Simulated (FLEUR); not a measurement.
# Magnetic state of FeBiO3 from several starts

Aim: find out whether FeBiO3 carries moments, and which collinear order costs least.

Calculated with FLEUR MaX-R8.1; PBE with U = 4.5 eV on Fe d; all-electron FLAPW, Dirac cores, scalar-relativistic bands.

## 1. The structure

It takes space group R3c (No. 161, trigonal). Conventional cell: a = 5.588 Å, b = 5.588 Å, c = 13.867 Å, α = 90.00°, β = 90.00°, γ = 120.00°. Nearest to Fe lie 6 O at 1.94 to 2.12 Å. Bi has 6 O at 2.31 to 2.52 Å nearest. Nearest to O lie 2 Fe at 1.94 to 2.12 Å and 2 Bi at 2.31 to 2.52 Å. Farther neighbours and most contacts between anions are not listed.

Coordinates:

```xyz
10
Lattice="2.7938 1.6130 4.6223 -2.7938 1.6130 4.6223 0.0000 -3.2260 4.6223" Properties=species:S:1:pos:R:3 pbc="T T T"
Fe    0.0000    0.0000    3.0674
Fe    0.0000    0.0000   10.0009
Bi    0.0000    0.0000    0.0000
Bi    0.0000    0.0000    6.9335
O    -0.3520   -1.5549    8.6109
O     1.5226    0.4726    8.6109
O    -1.1706    1.0823    8.6109
O     1.1706   -2.1437    6.2998
O    -2.4418    0.0581    6.2998
O     1.2712    2.0856    6.2998
```

## 2. Start 1: ferro ++

The parallel start comes first: it shows whether parallel moments hold. The U counters the self-interaction that shrinks the moments of a localised shell.

inpgen writes inp.xml from crystal.txt; cutoffs, mixing, functional, smearing and local orbitals are then set in the file. The k list default-1 (kpts.xml, not shown) is a Γ-centred 6×6×6 mesh; where the ranks do not divide the number of points, some are split in two of half the weight.

Input file inp.xml:

```
<?xml version="1.0" encoding="UTF-8" standalone="no"?>
<fleurInput fleurInputVersion="0.39">
   <comment>
      FeBiO3
   </comment>
   <calculationSetup>
      <cutoffs Kmax="4.4" Gmax="13.2" GmaxXC="13.2" numbands="0"/>
      <scfLoop itmax="120" minDistance="0.0001" maxIterBroyd="15" imix="Anderson" alpha="0.05" precondParam="0.0" spinf="2.0" sdNocoIR="T"/>
      <coreElectrons ctail="T" frcor="F" kcrel="0" coretail_lmax="0"/>
      <xcFunctional name="pbe" relativisticCorrections="F"/>
      <magnetism jspins="2"/>
      <soc l_soc="F" theta="0.0" phi="0.0" spav="F"/>
      <expertModes spex="0" secvar="F"/>
      <geometryOptimization l_f="F" forcealpha="1.0" forcemix="BFGS" epsdisp="0.00001" epsforce="0.00001"/>
      <ldaU l_linMix="F" mixParam="0.05" spinf="1.0"/>
   </calculationSetup>
   <cell>
      <bzIntegration valenceElectrons="98.0" mode="hist" fermiSmearingEnergy="0.00183747">
         <kPointListSelection listName="default-1"/>
         <xi:include xmlns:xi="http://www.w3.org/2001/XInclude" href="kpts.xml"> </xi:include>
      </bzIntegration>
      <xi:include xmlns:xi="http://www.w3.org/2001/XInclude" href="sym.xml"> </xi:include>
      <bulkLattice scale="1.0">
         <bravaisMatrix>
            <row-1>    5.2795168469074802     3.0481304728061547     8.7349440565275120</row-1>
            <row-2>   -5.2795168469074802     3.0481304728061547     8.7349440565275120</row-2>
            <row-3>    0.0000000000000000    -6.0962609454800285     8.7349440565842045</row-3>
         </bravaisMatrix>
      </bulkLattice>
   </cell>
   <atomSpecies>
      <species name="Iron (Fe) 4.001" element="Fe" atomicNumber="26">
         <mtSphere radius="2.28" gridPoints="753" logIncrement="0.016"/>
         <atomicCutoffs lmax="8" lnonsphr="6"/>
         <electronConfig flipSpins="F">
            <coreConfig>(1s1/2) (2s1/2) (2p1/2) (2p3/2)</coreConfig>
            <valenceConfig>(3s1/2) (3p1/2) (3p3/2) (4s1/2) (3d3/2) (3d5/2)</valenceConfig>
            <stateOccupation state="(3d3/2)" spinUp="2.0" spinDown="0.4"/>
            <stateOccupation state="(3d5/2)" spinUp="3.0" spinDown="0.6"/>
         </electronConfig>
         <energyParameters s="4" p="4" d="3" f="4"/>
         <ldaU l="2" U="4.5" J="0.0" l_amf="F"/>
         <lo type="SCLO" l="0" n="3" eDeriv="0"/>
         <lo type="SCLO" l="1" n="3" eDeriv="0"/>
      </species>
      <species name="Bismuth (Bi)" element="Bi" atomicNumber="83">
         <mtSphere radius="2.8" gridPoints="925" logIncrement="0.015"/>
         <atomicCutoffs lmax="10" lnonsphr="8"/>
         <electronConfig flipSpins="F">
            <coreConfig>(1s1/2) (2s1/2) (2p1/2) (2p3/2) (3s1/2) (3p1/2) (3p3/2) (4s1/2) (3d3/2) (3d5/2) (4p1/2) (4p3/2) (5s1/2) (4d3/2) (4d5/2) (5p1/2) (5p3/2) (4f5/2) (4f7/2)</coreConfig>
            <valenceConfig>(6s1/2) (5d3/2) (5d5/2) (6p1/2) (6p3/2)</valenceConfig>
            <stateOccupation state="(6p1/2)" spinUp="0.500000" spinDown="0.500000"/>
            <stateOccupation state="(6p3/2)" spinUp="1.000000" spinDown="1.000000"/>
         </electronConfig>
         <energyParameters s="6" p="6" d="6" f="5"/>
         <lo type="SCLO" l="2" n="5" eDeriv="0"/>
      </species>
      <species name="Oxygen (O)" element="O" atomicNumber="8">
         <mtSphere radius="1.29" gridPoints="427" logIncrement="0.024"/>
         <atomicCutoffs lmax="6" lnonsphr="4"/>
         <electronConfig flipSpins="F">
            <coreConfig>(1s1/2)</coreConfig>
            <valenceConfig>(2s1/2) (2p1/2) (2p3/2)</valenceConfig>
            <stateOccupation state="(2p1/2)" spinUp="0.666667" spinDown="0.666667"/>
            <stateOccupation state="(2p3/2)" spinUp="1.333333" spinDown="1.333333"/>
         </electronConfig>
         <energyParameters s="2" p="2" d="3" f="4"/>
      </species>
   </atomSpecies>
   <atomGroups>
      <atomGroup species="Iron (Fe) 4.001">
         <relPos label="                   1">.2212000000 .2212000000 .2212000000</relPos>
         <relPos label="                   2">-.2788000000 -.2788000000 -.2788000000</relPos>
         <force calculate="T" relaxXYZ="TTT"/>
      </atomGroup>
      <atomGroup species="Bismuth (Bi)">
         <relPos label="                   3">.0000000000 .0000000000 .0000000000</relPos>
         <relPos label="                   4">1.000/2.000 1.000/2.000 1.000/2.000</relPos>
         <force calculate="T" relaxXYZ="TTT"/>
      </atomGroup>
      <atomGroup species="Oxygen (O)">
         <relPos label="                   5">.3973000000 -.4767000000 -.0577000000</relPos>
         <relPos label="                   6">-.0577000000 .3973000000 -.4767000000</relPos>
         <relPos label="                   7">-.4767000000 -.0577000000 .3973000000</relPos>
         <relPos label="                   8">.4423000000 .0233000000 -.1027000000</relPos>
         <relPos label="                   9">.0233000000 -.1027000000 .4423000000</relPos>
         <relPos label="                  10">-.1027000000 .4423000000 .0233000000</relPos>
         <force calculate="T" relaxXYZ="TTT"/>
      </atomGroup>
   </atomGroups>
   <output dos="F" band="F" slice="F">
      <bandDOS minEnergy="-.5*Htr" maxEnergy="0.5*Htr" sigma="0.015" storeEVData="T"/>
      <plotting iplot="0" polar="F">
         <plot TwoD="T" vec1="  1.0  0.0  0.0" vec2="  0.0  1.0  0.0" vec3="  0.0  0.0  1.0" zero="  0.0  0.0  0.0" file="plot"/>
      </plotting>
      <moessbauerParams electricFieldGradient="F" isomerShift="F" coreHyperfine="F" valenceHyperfine="F"/>
   </output>
</fleurInput>
```

Input file crystal.txt:

```
FeBiO3
&input film=F cartesian=F /
2.79380000000  1.61300118209  4.62233333329
-2.79380000000  1.61300118209  4.62233333329
0.00000000000  -3.22600236411  4.62233333332
1.8897261246
1.0 1.0 1.0

10
26 0.22120000000  0.22120000000  0.22120000000 : 4.001
26 0.72120000000  0.72120000000  0.72120000000 : 4.001
83 0.00000000000  0.00000000000  0.00000000000
83 0.50000000000  0.50000000000  0.50000000000
8 0.39730000000  0.52330000000  0.94230000000
8 0.94230000000  0.39730000000  0.52330000000
8 0.52330000000  0.94230000000  0.39730000000
8 0.44230000000  0.02330000000  0.89730000000
8 0.02330000000  0.89730000000  0.44230000000
8 0.89730000000  0.44230000000  0.02330000000

&kpt div1=6 div2=6 div3=6 gamma=T /
```

Run with:

```console
> OMP_NUM_THREADS=1 inpgen -f crystal.txt > inpgen.log  # inp.xml is then edited as shown
> OMP_NUM_THREADS=1 mpirun -n 8 fleur_MPI > fleur.log
```

The log of the run:

```text
Welcome to FLEUR        (www.flapw.de)
      MaX-Release 8.1          (www.max-centre.eu)

 ========== k-point set info ==========
 Selected k-point list: default-1
 k-point list type: mesh
 6 x 6 x 6
 Number of k points: 32

 ------------Calculation Setup---------------------------
 Number of MPI-tasks      :            8
 Number of PE/node        :            8
 Number of OMP-threads    :            1
 k-points in parallel     :            8
 pe's per k-point         :            1
 No of k-point loops      :            4
 Eigenvalue solver        :       lapack
 Number of basis functions:         1343
 Approximate size of matrices (H+S) per k-point:         0.054 GB
 --------------------------------------------------------
 no density matrix found ... skipping LDA+U
 Reset of history
 Iteration:     1   Distance:      27.43224087 me/bohr^3
 Iteration:     2   Distance:      23.79050657 me/bohr^3
 Iteration:     3   Distance:      19.95719952 me/bohr^3
 Iteration:     4   Distance:       9.38440298 me/bohr^3
 Iteration:     5   Distance:       9.44329198 me/bohr^3
 Iteration:     6   Distance:       4.84820993 me/bohr^3
 Iteration:     7   Distance:       2.44488028 me/bohr^3
 Iteration:     8   Distance:       1.08890341 me/bohr^3
 Iteration:     9   Distance:       1.29982239 me/bohr^3
 Iteration:    10   Distance:       0.45779093 me/bohr^3
 Iteration:    11   Distance:       0.23845279 me/bohr^3
 Iteration:    12   Distance:       0.09169135 me/bohr^3
 Iteration:    13   Distance:       0.03631651 me/bohr^3
 Iteration:    14   Distance:       0.02878075 me/bohr^3
 Iteration:    15   Distance:       0.00775774 me/bohr^3
 Iteration:    16   Distance:       0.00245217 me/bohr^3
 Iteration:    17   Distance:       0.00209837 me/bohr^3
 Iteration:    18   Distance:       0.00112768 me/bohr^3
 Iteration:    19   Distance:       0.00048898 me/bohr^3
 Iteration:    20   Distance:       0.00024936 me/bohr^3
 Iteration:    21   Distance:       0.00007484 me/bohr^3

 ********************************************************************
 Run finished successfully
 Stop message:
   all done
 ********************************************************************

--- out.xml (last complete iteration) ---
<iteration numberForCurrentRun="   21" overallNumber="   21">
         [... left out ...]
         <bandgap value="1.4859793273" units="eV"/>
         <sumValenceSingleParticleEnergies value="-20.3611006512" units="Htr"/>
         <FermiEnergy value="0.5054562895" units="Htr"/>
         <valenceDensity>
            <mtCharges spin="1">
               <mtCharge atomType="1" total="9.3790730" s="1.1701493" p="3.2184141" d="4.9283348" f="0.0450367"/>
               <mtCharge atomType="2" total="6.5412467" s="0.8654674" p="0.5180341" d="5.0661839" f="0.0641642"/>
               <mtCharge atomType="3" total="2.1076525" s="0.6475379" p="1.4581180" d="0.0017666" f="0.0001919"/>
            </mtCharges>
            <mtCharges spin="2">
               <mtCharge atomType="1" total="5.0940646" s="1.1431863" p="3.1829319" d="0.7094057" f="0.0423220"/>
               <mtCharge atomType="2" total="6.5169445" s="0.8628737" p="0.5031202" d="5.0650062" f="0.0613610"/>
               <mtCharge atomType="3" total="1.9464558" s="0.6345049" p="1.3108806" d="0.0009551" f="0.0000967"/>
            </mtCharges>
            <spinDependentCharge spin="1" total="54.0000000" interstitial="9.5134458" mtSpheres="44.4865542"/>
            <spinDependentCharge spin="2" total="44.0000000" interstitial="9.0992473" mtSpheres="34.9007527"/>
            <totalCharge value="98.0000000000"/>
         </valenceDensity>
         [... left out ...]
         <allElectronCharges>
            <spinDependentCharge spin="1" total="138.0000000" interstitial="9.5141185" mtSpheres="128.4858815"/>
            <spinDependentCharge spin="2" total="128.0000000" interstitial="9.0999193" mtSpheres="118.9000807"/>
            <totalCharge value="265.9999999651"/>
         </allElectronCharges>
         <magneticMomentsInMTSpheres units="muBohr">
            <globalMagMoment atomType="1" vec="0.00000   0.00000   4.28501"/>
            <localMagMoment atomType="1" vec="0.00000   0.00000   4.28501"/>
            <globalMagMoment atomType="2" vec="0.00000   0.00000   0.02430"/>
            <localMagMoment atomType="2" vec="0.00000   0.00000   0.02430"/>
            <globalMagMoment atomType="3" vec="0.00000   0.00000   0.16120"/>
            <localMagMoment atomType="3" vec="0.00000   0.00000   0.16120"/>
         </magneticMomentsInMTSpheres>
         <moessbauerParams unitsHFF="kG" unitsIS="e/bohr^3" unitsEFG="Htr/bohr^2">
         </moessbauerParams>
         <totalEnergy value="   -46159.9966697967" units="Htr">
            <sumOfEigenvalues value="   -28380.0694266113">
               <coreElectrons value="-28359.7083259601"/>
               <valenceElectrons value="-20.3611006512"/>
            </sumOfEigenvalues>
            <densityCoulombPotentialIntegral value="-80648.8591622524"/>
            <densityEffectivePotentialIntegral value="-81903.9500084745"/>
            <chargeDenXCDenIntegral value="-960.6902742275"/>
            <FockExchangeEnergyValence value="0.0000000000"/>
            <FockExchangeEnergyCore value="0.0000000000"/>
            <atomTypeDependentContributions atomType="1">
               <electronNucleiInteractionDifferentMTs value="3033.6919980438"/>
               <MadelungTerm value="-29.4310541376"/>
            </atomTypeDependentContributions>
            <atomTypeDependentContributions atomType="2">
               <electronNucleiInteractionDifferentMTs value="54683.5172393637"/>
               <MadelungTerm value="-99.5800781952"/>
            </atomTypeDependentContributions>
            <atomTypeDependentContributions atomType="3">
               <electronNucleiInteractionDifferentMTs value="509.7852139982"/>
               <MadelungTerm value="-43.5765015048"/>
            </atomTypeDependentContributions>
            <dftUCorrection value="-0.8246889372"/>
            <tkbTimesEntropy value="0.0000000000"/>
            <freeEnergy value="-46159.9966697967"/>
            <extrapolationTo0K value="-46159.9966697967"/>
         </totalEnergy>
         <ldaUDensityMatrix>
            <densityMatrixFor spin="1" atomType="1" uIndex="1" l="2" U="4.50000000" J="0.00000000">
               (+0.98510,+0.00000) (+0.00000,+0.00000) (+0.00000,+0.00000) (-0.01147,+0.01551) (+0.00000,+0.00000)
               (+0.00000,+0.00000) (+0.99442,+0.00000) (+0.00000,+0.00000) (+0.00000,+0.00000) (+0.01152,-0.01512)
               (+0.00000,+0.00000) (+0.00000,+0.00000) (+0.96945,+0.00000) (+0.00000,+0.00000) (+0.00000,+0.00000)
               (-0.01147,-0.01551) (+0.00000,+0.00000) (+0.00000,+0.00000) (+0.99486,+0.00000) (+0.00000,+0.00000)
               (+0.00000,+0.00000) (+0.01152,+0.01512) (+0.00000,+0.00000) (+0.00000,+0.00000) (+0.98451,+0.00000)
            </densityMatrixFor>
            <densityMatrixFor spin="2" atomType="1" uIndex="1" l="2" U="4.50000000" J="0.00000000">
               (+0.14143,+0.00000) (+0.00000,+0.00000) (+0.00000,+0.00000) (-0.03196,+0.06485) (+0.00000,+0.00000)
               (+0.00000,+0.00000) (+0.17120,+0.00000) (+0.00000,+0.00000) (+0.00000,+0.00000) (+0.03256,-0.06367)
               (+0.00000,+0.00000) (+0.00000,+0.00000) (+0.07976,+0.00000) (+0.00000,+0.00000) (+0.00000,+0.00000)
               (-0.03196,-0.06485) (+0.00000,+0.00000) (+0.00000,+0.00000) (+0.17693,+0.00000) (+0.00000,+0.00000)
               (+0.00000,+0.00000) (+0.03256,+0.06367) (+0.00000,+0.00000) (+0.00000,+0.00000) (+0.14008,+0.00000)
            </densityMatrixFor>
         </ldaUDensityMatrix>
         <ldaUDensityMatrixConvergence>
            <distance spin="1" distance="0.000000"/>
            <distance spin="2" distance="0.000003"/>
         </ldaUDensityMatrixConvergence>
         <densityConvergence units="me/bohr^3">
            <chargeDensity spin="1" distance="0.0000448663"/>
            <chargeDensity spin="2" distance="0.0000441152"/>
            <overallChargeDensity distance="0.0000748441"/>
            <spinDensity distance="0.0000481313"/>
         </densityConvergence>
      </iteration>
```

Wall time 6.3 min (8 MPI ranks of Arm Neoverse V2, shared host); peak memory 1.3 GiB.

Spin moment in the muffin-tin sphere by atom:

| atom | spin moment in the muffin-tin sphere (μB) |
| --- | --- |
| Fe1 | 4.29 |
| Fe2 | 4.29 |
| Bi3 | 0.02 |
| Bi4 | 0.02 |
| O5 | 0.16 |
| O6 | 0.16 |
| O7 | 0.16 |
| O8 | 0.16 |
| O9 | 0.16 |
| O10 | 0.16 |

Read from the output:

| Property | Result |
| --- | --- |
| free energy | -1256077.4985 eV |
| program's band gap on this mesh (in a metal only a level spacing) | 1.486 eV |
| magnetization | 10 μB |
| final state | ferromagnetic |

After 21 cycles the largest moment stands at 4.29 μB.

[end of part 1 of 2]

[Logs and program files are shortened in this print: banners, set-up blocks, solver, clock and traceback lines can be left out without a mark of their own.]

[Logs are printed without paths, hosts, clocks, repeated set-up lines and the standing remarks that a program may print on its own settings, such as how far it seeks lower states.]

[Hosts, paths, dates, database ids (printed as entryN), source tags and the programs' standing remarks are cut or masked in the printed files.]

[Where a cell is said to come from a database of computed structures, the database is the Materials Project.]
